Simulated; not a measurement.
# The hydrogen interstitial H_i (bond centre, by Br) in LiBr (Fm-3m) at charge +1, part 2 of 2

One charge state (+1) of a hydrogen interstitial in LiBr (Fm-3m), run in a cell of 64 host atoms with 1 H put in.

Plane-wave PAW DFT, PBE; relaxation and single points of a defect supercell at fixed charge in a uniform background.

So far. Step 2 (Relaxing the atoms, PBE): Among the atoms that came to bonding distance: Br46–H65 1.72 Å (from 3.08).

### Step 3. Levels and charges at this geometry

Level of this step: plane-wave PAW DFT, PBE; single point of a charged defect supercell on the structure relaxed with PBE.

This run also reports how far each state near the gap is spread.

File qp1.point/input.yaml:

```yaml
crystal:
  checkpoint: "../qp1.relax_smeared.run"
  host: checkpoint
total_charge: 1
basis:
  ecutwfc: 420
  xc_grid: 2
hamiltonian:
  xc: pbe
kpoints:
  mp_grid: { grid: [1, 1, 1] }
scf:
  occupations: { method: fermi_dirac, width: 0.01 }
  max_iter: 100
output:
  forces: true
  eigenvalues: true
  charged_corrections:
    epsilon: 3.56
    static_epsilon: 12.63
    defect_position: [0.375, 0.5, 0.5]
  eigenstates: { localisation: true }
  populations: true
  band_densities: [{ bands: [v1, v1] }, { bands: [c1, c1] }]
  write_density: true
  write_potential: true
  volumetric_format: npy
checkpoint:
  read: "../qp1.relax_smeared.run"
  write: "../qp1.point.run"
  compress: false
  write_wavefunctions: false
  write_every: 100000
```

On the command line:

```
> dft run input.yaml --threads 4 --pin off --max-ram 7536MiB --backend cpu --events-out ev --progress --plain --runs-dir out
```

Numbers of over 12 decimals in the logs are rounded to 6 here.

Log:

```text
[...]
crystal.checkpoint: the structure is that of <dir>, a `relax` run, at its step 13: its result, under pbe at a charge of 1 e; 65 atoms read, 0 with a starting moment; crystal.structure_sha256 for this input is
[...]
Crystal: 65 atoms, lattice volume = 1337.458 Å³
Basis set: ecut = 420 eV, 26001 PW (Γ), exchange–correlation on 150×150×150 points (8 copies of the dense FFT grid, shifted against one another)
Bands: 225, of which v1, the nominal top of the filled ones, is band 160 counted from 1 (159 counted from 0)
Symmetry: 1 space group operations
[...]
k-points: 1
[...]
Stability of the state it starts from, as read at its close in the unpolarized treatment: not read negative (Ritz values of 1 − χ₀K, real part plus size of imaginary part, from 1.1 to 1.4, by its mixing steps under no symmetry)
[...]
SCF iter   1: F=—  HF=-95728.591884 eV  |F-HF|=—  |Δ(HF+E_count)|=         —  Δρ=7.27e-7  dr2=1.79e-8  ethr=1.77e-11  ⟨swp⟩=5.0  Hψ=537  notcnv=0
[...]
SCF iter   2: F=-95728.591884 eV  HF=-95728.591884 eV  |F-HF|=2.62e-10  |Δ(HF+E_count)|=  3.06e-10  Δρ=4.07e-7  dr2=4.17e-9  ethr=5.60e-12  ⟨swp⟩=7.0  Hψ=1043  notcnv=0
SCF 1 converged in 2 iterations: F = -95728.591884 eV  dr2 = 4.17e-9
[...]
SCF converged after 2 iterations
Free energy (F): -95728.591884 eV
[...]
Internal energy: -95728.591884 eV  (E = F + TS)
E sigma→0 (E₀):  -95728.591884 eV
Fermi energy:    4.293442 eV
[...]
--- Forces (eV/Å), atoms counted from 1 ---
  atom   1  Li    -0.00019368    -0.00024844    -0.00004711
  atom   2  Li     0.00000374    -0.00020077    -0.00043342
  [... 16 atoms left out ...]
  atom  19  Li     0.00016802    -0.00015146     0.00005420
  [... 7 atoms left out ...]
  atom  27  Li     0.00017666    -0.00027160    -0.00058563
  atom  28  Li     0.00001126     0.00042452    -0.00009563
  [... 2 atoms left out ...]
  atom  31  Br     0.00025035    -0.00019216    -0.00009255
  [... 14 atoms left out ...]
  atom  46  Br     0.00061255    -0.00059170    -0.00007690
  [... 6 atoms left out ...]
  atom  53  Br     0.00004650     0.00006312     0.00073062
  [... 3 atoms left out ...]
  atom  57  Li     0.00002274     0.00077568     0.00085380
  [... 3 atoms left out ...]
  atom  61  Br     0.00014077     0.00015509    -0.00063438
  atom  62  Br    -0.00014026    -0.00013294    -0.00010733
  [... 2 atoms left out ...]
  atom  65  H      0.00132665    -0.00123509    -0.00024125
  max |Σ_I F_I| component: 7.54e-5 eV/Å
--- Charged-cell corrections in eV (Makov–Payne, q = +1.000 e, ε = 3.560 of the electrons, 12.630 with the ions) ---
[...]
E_corr1          = +0.520815  (monopole, q²α_M/2εL)
  F Makov-Payne    = n/a  (the rows are of the electrons' constant alone; dft place-levels tells what screens the charge)
[...]
--- Band table (eV) ---
[...]
--- Löwdin populations: 65 sites ---
  site symbol       q [e]
     0     Li      2.3820
     1     Li      2.3841
  [... 16 atoms left out ...]
    18     Li      2.3878
  [... 7 atoms left out ...]
    26     Li      2.3878
    27     Li      2.3832
  [... 2 atoms left out ...]
    30     Br      7.2596
  [... 14 atoms left out ...]
    45     Br      7.2622
  [... 6 atoms left out ...]
    52     Br      7.5517
  [... 3 atoms left out ...]
    56     Li      2.3784
  [... 3 atoms left out ...]
    60     Br      7.5518
    61     Br      7.5462
  [... 2 atoms left out ...]
    64      H      0.9021
  spilling = 0.005853 (of n_electrons = 320.000000)
--- Band densities, each state counted as filled ---
  window                                       electrons  max residual (eV)  cut levels
  bands: [v1, v1]                               2.000000             1.8e-9           0
  bands: [c1, c1]                               2.000000             1.4e-5           0
```

The job ended after 2.9 s (4 threads of Intel Xeon 6975P-C (Granite Rapids), shared host; peak memory 1.3 GiB; 9.9 s of CPU time).

States next to the filling edge at the first k-point, on the run's own zero (eigenstates.tsv). The participation number counts the atoms that a state is spread over, of 65; bands count from 0.

| spin | band | energy (eV) | occupation | participation | largest share on | share |
| --- | --- | --- | --- | --- | --- | --- |
| both | 154 | 1.827 | 2.00 | 20.4 | Br8 | 0.06 |
| both | 155 | 1.848 | 2.00 | 19.0 | Br13 | 0.08 |
| both | 156 | 1.851 | 2.00 | 19.2 | Br16 | 0.06 |
| both | 157 | 2.021 | 2.00 | 35.3 | Br22 | 0.04 |
| both | 158 | 2.034 | 2.00 | 37.2 | Br47 | 0.04 |
| both | 159 | 2.041 | 2.00 | 36.0 | Br39 | 0.04 |
| both | 160 | 6.541 | 0.00 | 10.9 | H65 | 0.19 |
| both | 161 | 7.130 | 0.00 | 51.0 | H65 | 0.05 |
| both | 162 | 7.650 | 0.00 | 60.5 | Li19 | 0.02 |
| both | 163 | 7.692 | 0.00 | 59.2 | Li25 | 0.02 |
| both | 164 | 7.695 | 0.00 | 60.0 | Li35 | 0.02 |

Under PBE at the zone centre alone, the highest filled state is spread over 36 of 65 atoms, and the lowest empty one, 4.50 eV above it, is spread over 11 of 65 atoms.

Valence electrons by atom (Löwdin), nearest atoms first, with the excess over far atoms of the same element, which can also hold differences between inequivalent host sites (the log counts sites from 0):

| atom | distance from the centre (Å) | electrons | excess |
| --- | --- | --- | --- |
| Br31 | 1.22 | 7.260 | -0.287 |
| H65 | 1.36 | 0.902 | - |
| Li57 | 1.69 | 2.378 | -0.005 |
| Br46 | 2.84 | 7.262 | -0.285 |
| Br61 | 3.08 | 7.552 | 0.005 |
| Br53 | 3.09 | 7.552 | 0.005 |
| Br62 | 3.11 | 7.546 | -0.001 |
| Li27 | 3.19 | 2.388 | 0.005 |

Smooth density of the highest filled band in the ab plane at fractional z = 0.500, through the centre, with atoms of Li and Br and H within 0.45 Å of it.

Ten even steps from '_' (-0.09 × 1e-2 Å⁻³) to '@' (2.16 × 1e-2 Å⁻³), each cell a mean:
```
________..++%%++__..::..______________..==%%@@--__....________
________..::++==::______________________::==**==..____________
____________......________________________......______________
----::..______________________..--::..______________________..
++@@**::..____________________::####--..____________________..
..####--..____________..::----__==**==..______________..::--..
::__....______________..::**%%==__......______________..==%%@@
==..____________________..--++--..____________________..::++##
::..______________________......______________....______..::::
________________....________________________..----::..________
________________::--::..____________________..++%%**::________
____________..__..====..________________..::..__==++::..______
__________..----____....________________::++%%==______________
__________..--==::______________________..==**++::____________
....________......____________....________..::::..____________
----::..____________________..::--..________________________::
**%%==::______________________::++--..______________________..
..++==..______________..::--::__::::..________________....::__
::______________________::====::______________________..--####
==..____________________....::..________________________::==**
....__________________________________________....________..::
______________..::::..______________________..--==--..________
______________..++##==..____________________..++@@##::..______
________..----__::##++::..____________..::==::__++**::..______
```
Columns run along a (11.0 Å), rows up along b (11.0 Å). Atoms in or near the plane, at fractional coordinates: Li at (0.99, 0.00), Li at (0.22, 0.23), Br at (0.00, 0.25), Br at (0.25, 0.00), Li at (0.99, 0.50), Li at (0.25, 0.77), Br at (0.00, 0.75), Br at (0.26, 0.49), Li at (0.50, 0.99), Li at (0.77, 0.25), Br at (0.49, 0.27), Br at (0.75, 0.01), Li at (0.53, 0.53), Li at (0.76, 0.76) and more.

Smooth density of the lowest empty band in the ab plane at fractional z = 0.500, through the centre, with atoms of Li and Br and H within 0.45 Å of it.

Ten steps, logarithmic in the rise over the least value, from '_' (0.00 Å⁻³) to '@' (0.53 Å⁻³), each cell a mean:
```
______________________________::..________....______........__
__________________________________________________....::::....
________________________________________________....::::::....
______________________________________________....::::::::....
__..__________....______________________________............__
__....________....____________________________..____....______
..::..__..::::::....________________________________________..
....__..::--------::..______________________________________..
____..::--======--::..________________________________________
..::----==++++==--..__________________________________________
..::--====++++++::..::..______________________________________
..::----========::==++::____________________________________..
__..::::::::..::==**++..::--::..____________________________..
__........__::++++==--****++--..______________________________
____________..::::::##@@@@**--________________________________
________________..==**%%%%==--====::____....__________________
________________..--====--==**++==......::::..________________
________________......__--++==..------------....::____________
________________________--==::--++++++====--::..______________
____________________________..--++++++==----::..______________
____________________________::--========--::..________________
__________________________..::----==----::____________________
__________________________..::::----::..____::::..____________
..____________________________........____::..________________
```
Columns run along a (11.0 Å), rows up along b (11.0 Å). Atoms in or near the plane, at fractional coordinates: Li at (0.99, 0.00), Li at (0.22, 0.23), Br at (0.00, 0.25), Br at (0.25, 0.00), Li at (0.99, 0.50), Li at (0.25, 0.77), Br at (0.00, 0.75), Br at (0.26, 0.49), Li at (0.50, 0.99), Li at (0.77, 0.25), Br at (0.49, 0.27), Br at (0.75, 0.01), Li at (0.53, 0.53), Li at (0.76, 0.76) and more.

Electrostatic potential energy in the ab plane at fractional z = 0.500, through the centre, with atoms of Li and Br and H within 0.45 Å of it. With pseudopotentials it is smooth inside the atoms' cores, unlike the true potential.

Values in eV, 13 rows by 16 columns, each cell a mean:
```
-12   4   3 -34 -45  -4   4 -11 -17   2   2 -32 -37  -1   4 -10
  4   6   7   4   2   6   7   3   2   6   7   5   4   6   7   5
-42  -5   5 -11 -18   2   2 -36 -46  -4   5  -6 -15   2   4 -27
-62 -13   4  -8 -13   3   1 -45 -56  -8   5  -8 -18   1   2 -45
 -2   5   7   5   5   7   7   2  -1   5   7   5   4   6   7   1
 -2   5   6  -5 -18   0   6  -1 -17  -3   4 -18 -28   0   5  -4
-18   3   3 -42 -69 -27   4  -2 -19  -4   0 -53 -66 -14   2 -22
  2   6   6  -9 -27 -12 -10   4   4   6   6  -5 -11   4   6   2
-11   4   6   4   4  -3 -13 -25 -18   4   7   4   0   5   5  -7
-65 -11   1 -18  -8   4 -10 -65 -58  -2   5  -9 -27  -3  -2 -56
-25   1   2 -15  -6   5   4 -13 -10   5   6   1  -5   3   4 -19
  4   6   6   1   0   6   7   5   5   6   6  -1  -2   6   7   5
-15   3   1 -46 -57  -8   5  -8 -13   3  -1 -53 -58  -7   4 -13
```
Columns run along a (11.0 Å; values clipped at the 3rd and 97th percentile), rows up along b (11.0 Å). Atoms in or near the plane, at fractional coordinates: Li at (0.99, 0.00), Li at (0.22, 0.23), Br at (0.00, 0.25), Br at (0.25, 0.00), Li at (0.99, 0.50), Li at (0.25, 0.77), Br at (0.00, 0.75), Br at (0.26, 0.49), Li at (0.50, 0.99), Li at (0.77, 0.25), Br at (0.49, 0.27), Br at (0.75, 0.01), Li at (0.53, 0.53), Li at (0.76, 0.76) and more.

From the caveats of place-levels on the PBE run of this state at the zone centre alone, each cut to its opening words:

- charge +1: it parts from the run at its places by a charge that spreads by about 2.6 Å along one vector (1.9 Å or more is wide), by the spins about the atoms, where the [...]
- charge +1: its only k-point is the zone centre, where a defect's energies can be off by tenths of an eV or more

### Step 4. Results

| Item | Value |
| --- | --- |
| charge | +1 |
| total moment | none, the run has no spin polarisation |
| energy gained in the first finished relaxation of this state as set up | 2.07 eV, from the start as set up |
| largest displacement from the places given at the start | 1.35 Å |
| neighbours of H65 | Br 1.71, Br 1.72, Li 2.35, Li 2.35, Br 3.38, Br 3.38, Br 3.38, Br 3.38 Å |
| highest filled state at the first k-point | spread over 36 of 65 atoms |
| lowest empty state at the first k-point | 4.50 eV above it, spread over 11 of 65 atoms |

At charge +1 the cell relaxes by 2.07 eV from its start (a figure that depends in part on that start) in its first finished relaxation; after the last one (PBE) atoms stand up to 1.35 Å from the places given at the start; at the first k-point the highest filled state is spread over 36 of 65 atoms and the lowest empty one lies 4.50 eV above it. place-levels (PBE) holds charge +1 at 0 μB. The energy fell by 2.068 eV from the randomly displaced start; against the sites as typed, H65 ends farthest off, by 1.35 Å, once the mean shift is taken out. H65 ends 1.36 Å from where it was put, so the defect's name tells the start alone. Against a neutral run at the same places, place-levels reads the difference in charge as wide (2.62 Å where it is widest against the cell, wide from 1.91 Å); the carrier so read can be that of either run. What this leaves open: sampling at the zone centre alone can move energies of charged and open-shell states by tenths of an eV or more in cells of this size; PBE makes the gap too small and tends to spread out bound carriers.

[Logs are printed without paths, hosts, clocks, repeated set-up lines and the standing remarks that a program may print on its own settings, such as how far it seeks lower states.]

[Hosts, paths, dates, database ids (printed as entryN), source tags and the programs' standing remarks are cut or masked in the printed files.]

[A defect's name tells the site on which it was built; relaxed atoms can leave that site.]

[For some hosts the program warned that the k-mesh of the response run may be too coarse for force constants and the static dielectric constant; such warnings are not shown here.]
